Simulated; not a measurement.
Records of electronic-structure calculations.

```
! title: CdPS3 (C2/m): spin-orbit coupling beyond the local functionals
! method: DFT, HSE06 with spin-orbit coupling, plane waves, PAW; PAW set soft_1 (and 1 further level or step)
! program: unnamed code
! settings of one run: cutoff 420 eV, 2×2×2 k-mesh, PAW set soft 1
! cost: 2 runs, 72 s in all on 1 × NVIDIA H100 80GB HBM3 (shared by 6 runs) with 2 threads of AMD EPYC 7R13 (Zen 3), shared host (the runs of this entry)
! notes: The structure was relaxed with LDA.
! HSE06: 3.15 eV
! HSE06+SOC: 3.14 eV
CELL_PARAMETERS angstrom
3.05606 -5.29411 -0.00680
3.05606 5.29411 -0.00680
-1.98666 0.00000 6.41382
ATOMIC_POSITIONS crystal
Cd 0.33227 0.66773 0.00000
Cd 0.66773 0.33227 0.00000
P 0.05668 0.05668 0.17393
P 0.94332 0.94332 0.82607
S 0.40365 0.08520 0.26280
S 0.91480 0.59635 0.73720
S 0.23492 0.23492 0.74086
S 0.76508 0.76508 0.25914
S 0.59635 0.91480 0.73720
S 0.08520 0.40365 0.26280
```

[Paths, hosts, dates, memory and timing lines, banners, echoed tables and standing remarks are left out of the program output.]

[Logs are printed without paths, hosts, clocks, repeated set-up lines and the standing remarks that a program may print on its own settings, such as how far it seeks lower states.]

[Runs of the session that timed out or met a known fault of the program may be left out.]

[Cells called generated may have been cut or substituted from an entry of the Crystallography Open Database or the Materials Project.]

[Hosts, paths, dates, database ids (printed as entryN), source tags and the programs' standing remarks are cut or masked in the printed files.]
